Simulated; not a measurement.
# Which site? Ge in place of Si in amorphous Si (132 atoms)

Aim: make Ge in place of Si at several sites of amorphous Si (132 atoms), relax each, and compare their energies.

Main program and level: unnamed code; Kohn-Sham DFT, PBE, PAW (set soft_2), plane waves.

## (1) Starting point

The cell holds 132 atoms: 132 Si. Its edges and angles: a = 13.966 Å, b = 13.966 Å, c = 13.966 Å, α = 90.0°, β = 90.0°, γ = 90.0°. 132 atoms (132 Si) placed at random at 2.26 g/cm³, melted at 2500 K for 20 ps at fixed volume with the modified Tersoff potential (Kumagai, Izumi, Hara and Sakai, Comput. Mater. Sci. 39, 457 (2007)). Quenched from 2500 K to 300 K at 20 K/ps and fixed volume, held 5 ps. The starting density is a measured one.

Limits known from the start: The quench rate of 20 K/ps is many orders above laboratory rates, so the cell is likely richer in defects and strain than a real sample. The network of bonds at the start is that of the classical potential that made the cell, and needn't be the one that DFT or experiment would give. Only the Γ point is sampled, in a cell whose shortest periodic width is 14 Å.

## (2) Single point at the start

A single point comes first, to see the forces before anything moves.

The input, input.yaml:

```yaml
crystal:
  lattice:
    - [13.9657, 0.0, 0.0]
    - [0.0, 13.9657, 0.0]
    - [0.0, 0.0, 13.9657]
  atoms:
    - { symbol: Si, position: [0.10027, 0.18563, 0.34602] }
    - { symbol: Si, position: [0.10183, 0.00131, 0.80799] }
    - { symbol: Si, position: [0.18934, 0.13949, 0.12572] }
    - { symbol: Si, position: [0.22392, 0.30982, 0.13403] }
    - { symbol: Si, position: [0.63759, 0.77422, 0.16738] }
    - { symbol: Si, position: [0.70201, 0.07499, 0.07649] }
    - { symbol: Si, position: [0.79285, 0.83523, 0.208] }
    - { symbol: Si, position: [0.71664, 0.80622, 0.77277] }
    - { symbol: Si, position: [0.90517, 0.71504, 0.90413] }
    - { symbol: Si, position: [0.84672, 0.15491, 0.67917] }
    - { symbol: Si, position: [0.70536, 0.08808, 0.90211] }
    - { symbol: Si, position: [0.2578, 0.14578, 0.59168] }
    - { symbol: Si, position: [0.3517, 0.61308, 0.59642] }
    - { symbol: Si, position: [0.97591, 0.47501, 0.83446] }
    - { symbol: Si, position: [0.60333, 0.50805, 0.13682] }
    - { symbol: Si, position: [0.9836, 0.99255, 0.50279] }
    - { symbol: Si, position: [0.24551, 0.15188, 0.93453] }
    - { symbol: Si, position: [0.4449, 0.19723, 0.40643] }
    - { symbol: Si, position: [0.37652, 0.89543, 0.60937] }
    - { symbol: Si, position: [0.02977, 0.84031, 0.20432] }
    - { symbol: Si, position: [0.26606, 0.31321, 0.56694] }
    - { symbol: Si, position: [0.92016, 0.71641, 0.54814] }
    - { symbol: Si, position: [0.05936, 0.74881, 0.84086] }
    - { symbol: Si, position: [0.95944, 0.11263, 0.04186] }
    - { symbol: Si, position: [0.1647, 0.793, 0.95782] }
    - { symbol: Si, position: [0.8427, 0.9948, 0.10433] }
    - { symbol: Si, position: [0.99706, 0.2594, 0.48756] }
    - { symbol: Si, position: [0.22905, 0.64877, 0.01989] }
    - { symbol: Si, position: [0.44811, 0.92894, 0.45151] }
    - { symbol: Si, position: [0.96428, 0.86185, 0.61484] }
    - { symbol: Si, position: [0.99658, 0.13523, 0.59885] }
    - { symbol: Si, position: [0.91115, 0.24791, 0.95304] }
    [... 94 atom lines left out ...]
    - { symbol: Si, position: [0.23578, 0.53527, 0.70118] }
    - { symbol: Si, position: [0.51317, 0.86394, 0.22531] }
    - { symbol: Si, position: [0.08858, 0.39281, 0.07175] }
    - { symbol: Si, position: [0.63748, 0.01561, 0.76756] }
    - { symbol: Si, position: [0.85621, 0.13524, 0.84292] }
    - { symbol: Si, position: [0.26984, 0.36982, 0.72658] }
kpoints:
  mp_grid: { grid: [1, 1, 1] }
hamiltonian:
  xc: pbe
scf:
  occupations: { method: gaussian, width: 0.025 }
output:
  forces: true
```

The run is started by

```console
$ dft run input.yaml --threads 4 --pin off --max-ram 8192MiB --backend cpu --events-out ev --progress --plain --runs-dir out
```

Numbers of over 12 decimals in the logs are rounded to 6 here.

The log of the run:

```text
[...]
Pseudopotentials: kind: paw
Pseudopotential: Si, paw, valence charge 4, recommended cutoff 420 eV (normal), Si.paw
[...]
Crystal: 132 atoms, lattice volume = 2723.881 Å³
Basis set: ecut = 420 eV, 52971 PW (Γ), exchange–correlation on 192×192×192 points (8 copies of the dense FFT grid, shifted against one another)
Bands: 396, of which v1, the nominal top of the filled ones, is band 264 counted from 1 (263 counted from 0)
Symmetry: 1 space group operations
Space group: P1 (ITA 1), of the structure as read, at distance tolerance 1.4e-4 Å
k-points: 1
[...]
Initial density: superposition of atomic densities (neutral atoms: chi_scale 0, normalization atom), corrected by the library's trained network
Initial wavefunctions: pseudopotential atomic-orbital guess
[...]
SCF iter   1: F=—  HF=-83892.936874 eV  |F-HF|=—  |Δ(HF+E_count)|=         —  Δρ=3.51e-3  dr2=1.17e0  ethr=1.77e-3  ⟨swp⟩=6.0  Hψ=1840  notcnv=0  defer=62
preconditioner: auto → Resta (q_TF=auto, 2.076 Å⁻¹)  ε∞=5.7  [insulator: Δε(μ)=0.109 eV  Ē_g=7.518 eV  σ=0.025 eV  W_gap=1.00  n_scr=436 (ndim 8)  ℏωp=16.3 eV  f_vac=0.001  D(μ)=0.76/eV (n_scr^D=0)  ε∞_Penn≈5.7]
SCF iter   2: F=—  HF=-83892.811315 eV  |F-HF|=—  |Δ(HF+E_count)|=   1.26e-1  Δρ=1.87e-3  dr2=2.16e-1  ethr=2.21e-4  ⟨swp⟩=2.0  Hψ=457  notcnv=0  defer=100
SCF iter   3: F=—  HF=-83892.786799 eV  |F-HF|=—  |Δ(HF+E_count)|=   2.45e-2  Δρ=3.91e-4  dr2=8.79e-3  ethr=4.09e-5  ⟨swp⟩=4.0  Hψ=533  notcnv=0  defer=31
automatic band count: iteration 3 solves 306 bands in place of 396: the levels show a gap, and the empty bands left out lie too high to hold charge; the band table lists the bands solved (type scf.n_extra_bands for more)
SCF iter   4: F=—  HF=-83892.788522 eV  |F-HF|=—  |Δ(HF+E_count)|=   1.72e-3  Δρ=1.41e-4  dr2=1.85e-3  ethr=1.67e-6  ⟨swp⟩=3.0  Hψ=613  notcnv=0  defer=31
SCF iter   5: F=—  HF=-83892.789001 eV  |F-HF|=—  |Δ(HF+E_count)|=   4.79e-4  Δρ=4.65e-5  dr2=2.28e-4  ethr=3.51e-7  ⟨swp⟩=3.0  Hψ=506  notcnv=0  defer=31
[...]
SCF iter   9: F=—  HF=-83892.789730 eV  |F-HF|=—  |Δ(HF+E_count)|=   5.84e-7  Δρ=1.10e-6  dr2=1.44e-7  ethr=1.89e-11  ⟨swp⟩=5.0  Hψ=1131  notcnv=0
SCF iter  10: F=-83892.789730 eV  HF=-83892.789730 eV  |F-HF|=3.17e-9  |Δ(HF+E_count)|=   6.12e-8  Δρ=4.20e-7  dr2=2.00e-8  ethr=1.89e-11  ⟨swp⟩=4.0  Hψ=976  notcnv=0
SCF 1 converged in 10 iterations: F = -83892.789730 eV  dr2 = 2.00e-8
[...]
SCF converged after 10 iterations
Free energy (F): -83892.789730 eV
Harris-Foulkes:  -83892.789730 eV  (|F-HF|=3.17e-9)
Internal energy: -83892.786706 eV  (E = F + TS)
E sigma→0 (E₀):  -83892.788218 eV
Entropy (-TS):   -0.003024 eV (-0.023 meV/atom)
Fermi energy:    6.226369 eV
--- Per-component energies (eV) ---
[...]
Σ components = -83892.789730   (vs F -83892.789730, Δ=0.00e0)
--- Forces (eV/Å), atoms counted from 1 ---
  atom   1  Si     0.46903081    -0.09979976     0.54348449
  atom   2  Si     0.48887634    -0.19616274    -0.46090584
  atom   3  Si    -0.34544733     0.79595166    -0.00419679
  atom   4  Si     0.32946434    -0.26651976     0.18463387
[...]
atom 132  Si     0.55044463     0.16038355     0.64274872
  max |Σ_I F_I| component: 1.80e-5 eV/Å
```

Wall time 23 s (4 threads of Arm Neoverse V2, shared host); peak memory 3 GiB; 88 s of CPU time.

The r.m.s. force at the start is 0.48 eV/Å.

## (3) Relaxation

With the cell held, the atoms are moved downhill towards a nearby minimum.

The input, input.yaml:

```yaml
crystal:
  lattice:
    - [13.9657, 0.0, 0.0]
    - [0.0, 13.9657, 0.0]
    - [0.0, 0.0, 13.9657]
  atoms:
    [... the 132 atom lines of step 2 ...]
kpoints:
  mp_grid: { grid: [1, 1, 1] }
hamiltonian:
  xc: pbe
scf:
  occupations: { method: gaussian, width: 0.025 }
output:
  forces: true
relax:
  f_tol: 0.05
  max_steps: 120
```

The log of the run:

```text
[...]
Crystal: 132 atoms, lattice volume = 2723.881 Å³
Basis set: ecut = 420 eV, 52971 PW (Γ), exchange–correlation on 192×192×192 points (8 copies of the dense FFT grid, shifted against one another)
Bands: 396, of which v1, the nominal top of the filled ones, is band 264 counted from 1 (263 counted from 0)
Symmetry: 1 space group operations
[...]
k-points: 1
[...]
SCF iter   1: F=—  HF=-83892.936872 eV  |F-HF|=—  |Δ(HF+E_count)|=         —  Δρ=3.51e-3  dr2=1.17e0  ethr=1.77e-3  ⟨swp⟩=6.0  Hψ=1840  notcnv=0  defer=62
[...]
SCF iter   7: F=-83892.789716 eV  HF=-83892.789727 eV  |F-HF|=1.17e-5  |Δ(HF+E_count)|=   1.94e-5  Δρ=1.04e-5  dr2=1.77e-5  ethr=6.89e-9  ⟨swp⟩=4.0  Hψ=929  notcnv=0
SCF 1 converged in 7 iterations: F = -83892.789716 eV  dr2 = 1.77e-5
[...]
relax step   1: F+E_penalty+E_count = -83892.78971553 eV  Δ(F+E_penalty+E_count) = +0.000e0 eV  max|allowed force component| = 2.204e0 eV/Å  Δτ_max = 0.0000 Å  (7 SCF iters, dr2 threshold 6.25e-5 eV, accepted)
[...]
relax step   2: F+E_penalty+E_count = -83896.80924605 eV  Δ(F+E_penalty+E_count) = -4.020e0 eV  max|allowed force component| = 7.781e-1 eV/Å  Δτ_max = 0.1947 Å  (6 SCF iters, dr2 threshold 1.00e-4 eV, accepted)
[...]
relax step   3: F+E_penalty+E_count = -83898.15530325 eV  Δ(F+E_penalty+E_count) = -1.346e0 eV  max|allowed force component| = 4.933e-1 eV/Å  Δτ_max = 0.1946 Å  (6 SCF iters, dr2 threshold 3.78e-5 eV, accepted)
relax step   4: F+E_penalty+E_count = -83898.62558929 eV  Δ(F+E_penalty+E_count) = -4.703e-1 eV  max|allowed force component| = 3.897e-1 eV/Å  Δτ_max = 0.2000 Å  (6 SCF iters, dr2 threshold 3.03e-5 eV, accepted)
relax step   5: F+E_penalty+E_count = -83898.90360114 eV  Δ(F+E_penalty+E_count) = -2.780e-1 eV  max|allowed force component| = 3.160e-1 eV/Å  Δτ_max = 0.1952 Å  (6 SCF iters, dr2 threshold 6.10e-5 eV, accepted)
relax step   6: F+E_penalty+E_count = -83899.09017713 eV  Δ(F+E_penalty+E_count) = -1.866e-1 eV  max|allowed force component| = 2.732e-1 eV/Å  Δτ_max = 0.2000 Å  (6 SCF iters, dr2 threshold 6.23e-5 eV, accepted)
relax step   7: F+E_penalty+E_count = -83899.20523276 eV  Δ(F+E_penalty+E_count) = -1.151e-1 eV  max|allowed force component| = 2.178e-1 eV/Å  Δτ_max = 0.1949 Å  (6 SCF iters, dr2 threshold 4.91e-5 eV, accepted)
relax step   8: F+E_penalty+E_count = -83899.29328390 eV  Δ(F+E_penalty+E_count) = -8.805e-2 eV  max|allowed force component| = 2.041e-1 eV/Å  Δτ_max = 0.1952 Å  (6 SCF iters, dr2 threshold 3.02e-5 eV, accepted)
relax step   9: F+E_penalty+E_count = -83899.35692704 eV  Δ(F+E_penalty+E_count) = -6.364e-2 eV  max|allowed force component| = 1.540e-1 eV/Å  Δτ_max = 0.1539 Å  (6 SCF iters, dr2 threshold 2.65e-5 eV, accepted)
relax step  10: F+E_penalty+E_count = -83899.38103165 eV  Δ(F+E_penalty+E_count) = -2.410e-2 eV  max|allowed force component| = 6.308e-2 eV/Å  Δτ_max = 0.0463 Å  (6 SCF iters, dr2 threshold 1.35e-5 eV, accepted)
relax step  11: F+E_penalty+E_count = -83899.38709267 eV  Δ(F+E_penalty+E_count) = -6.061e-3 eV  max|allowed force component| = 5.097e-2 eV/Å  Δτ_max = 0.0325 Å  (6 SCF iters, accepted)
[...]
relax step  12: F+E_penalty+E_count = -83899.38871458 eV  Δ(F+E_penalty+E_count) = -1.622e-3 eV  max|allowed force component| = 1.456e-2 eV/Å  Δτ_max = 0.0174 Å  (6 SCF iters, accepted)
SCF converged after 6 iterations
Free energy (F): -83899.388715 eV
[...]
Internal energy: -83899.388710 eV  (E = F + TS)
E sigma→0 (E₀):  -83899.388712 eV
Entropy (-TS):   -0.000004 eV (-0.000 meV/atom)
Fermi energy:    6.261568 eV
[...]
--- Forces (eV/Å), atoms counted from 1 ---
  atom   1  Si     0.00258325    -0.00572842    -0.00404449
  atom   2  Si     0.00126744     0.00152844     0.00117084
  atom   3  Si     0.00043309    -0.00152324     0.00078275
  atom   4  Si     0.00231268    -0.00251624    -0.00199301
  atom   5  Si    -0.00003641     0.00026755     0.00288034
  atom   6  Si     0.00260343    -0.00105924    -0.00237367
  atom   7  Si     0.00274861     0.00202584    -0.00189568
  atom   8  Si     0.00568133    -0.01456403     0.00369452
  atom   9  Si     0.00026068    -0.00206954    -0.00298280
  atom  10  Si     0.00223955     0.00048348     0.00033024
  atom  11  Si    -0.00035286    -0.00591534    -0.00049058
  atom  12  Si    -0.00187136    -0.00219833    -0.00013258
  atom  13  Si    -0.00262993    -0.00128306    -0.00240424
  atom  14  Si     0.00346863    -0.00142439    -0.00135013
[...]
atom 131  Si     0.00114455     0.00265019     0.00123606
  atom 132  Si     0.00185707     0.00244498     0.00482027
  max |Σ_I F_I| component: 1.40e-5 eV/Å
--- Relaxed structure (12 steps of the walk, 12 accepted, 0 SCFs on fresh bases) ---
  F+E_penalty+E_count = -83899.38871458 eV   max|allowed force component| = 1.456e-2 eV/Å
  atoms:
    - { symbol: Si, position: [0.103124, 0.186534, 0.365392] }
    - { symbol: Si, position: [0.102743, -0.00166917, 0.792252] }
    - { symbol: Si, position: [0.174478, 0.142943, 0.144304] }
    - { symbol: Si, position: [0.225390, 0.303094, 0.136368] }
[...]
- { symbol: Si, position: [0.280519, 0.372513, 0.716480] }
```

The job ended after 3.2 min (4 threads; peak memory 3 GiB; 12 min of CPU time).

The relaxation converged after 12 steps, 6.60 eV below its start, with a largest force component of 0.015 eV/Å.

[end of part 1 of 3]

[Logs are printed without paths, hosts, clocks, repeated set-up lines and the standing remarks that a program may print on its own settings, such as how far it seeks lower states.]

[Hosts, paths, dates, database ids (printed as entryN), source tags and the programs' standing remarks are cut or masked in the printed files.]
